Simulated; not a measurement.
Entries from a set of simulations; values are calculated unless marked as measured.

**SmCd (P4/mmm): phonons and vibrational spectra**

It takes space group P4/mmm (No. 123, tetragonal). Conventional cell: a = 3.792 Å, b = 3.792 Å, c = 3.862 Å, α = 90.00°, β = 90.00°, γ = 90.00°. Nearest to Sm lie 8 Cd at 3.30 Å. Nearest to Cd lie 8 Sm at 3.30 Å. Farther neighbours are not listed.

```
method                                 : DFT PBEsol, scalar-relativistic, plane waves, PAW
program                                : unnamed code
settings of one run                    : cutoff 420 eV, 12×12×6 k-mesh, 2×2×2 q-mesh, Gaussian occupations, smearing width 0.15 eV, collinear spin, starting moments 6.3 -6.3 0 0 μB
cost                                   : 2 runs, 8.3 min in all on 8 threads of AMD EPYC 9R45, shared host (the runs of this entry)
notes                                  : In doubt: a part-filled 4f shell, where there is one, can sit in one of many states, so energies may not be the lowest and differences between runs may mislead; derivatives with an open 4f shell can jump between states, which bears on forces and vibrations. The run is spin-polarised, with a total moment of 0.00 μB a cell (absolute 11.98). The program’s warnings: eigensolver not converged, given moment on shells and phonon interpolation lacks quadrupole term. The magnetic order is imposed (antiferromagnetic, q = (0, 0, 0.5), in the reciprocal basis of the primitive cell) and the runs use its cell of 4 atoms, a multiple of the chemical cell, so that Γ here also holds zone-boundary modes of the chemical cell; it can lower the symmetry of the database entry. [rest of the remark cut]
space group (within 0.01 Å)            : P4/mmm
volume per atom                        : 27.8 Å³
electronic character                   : no gap on this mesh
zero-point energy per atom             : 14.1 meV
heat capacity at 300 K                 : 24.6 J/(mol atoms K)
vibrational entropy at 300 K           : 52.1 J/(mol atoms K)
Debye temperature (second moment)      : 148 K
imaginary modes on the 2×2×2 q mesh    : none
net magnetic moment of the cell as run : 0 μB
```

The structure is a minimum as far as tested: no mode is imaginary at the 6 irreducible wavevectors of the 2×2×2 mesh, and the softest away from the acoustic zeros lies at 20 cm⁻¹. The optical modes at Γ span 75 to 110 cm⁻¹.

[Logs are printed without paths, hosts, clocks, repeated set-up lines and the standing remarks that a program may print on its own settings, such as how far it seeks lower states.]

[Hosts, paths, dates, database ids (printed as entryN), source tags and the programs' standing remarks are cut or masked in the printed files.]
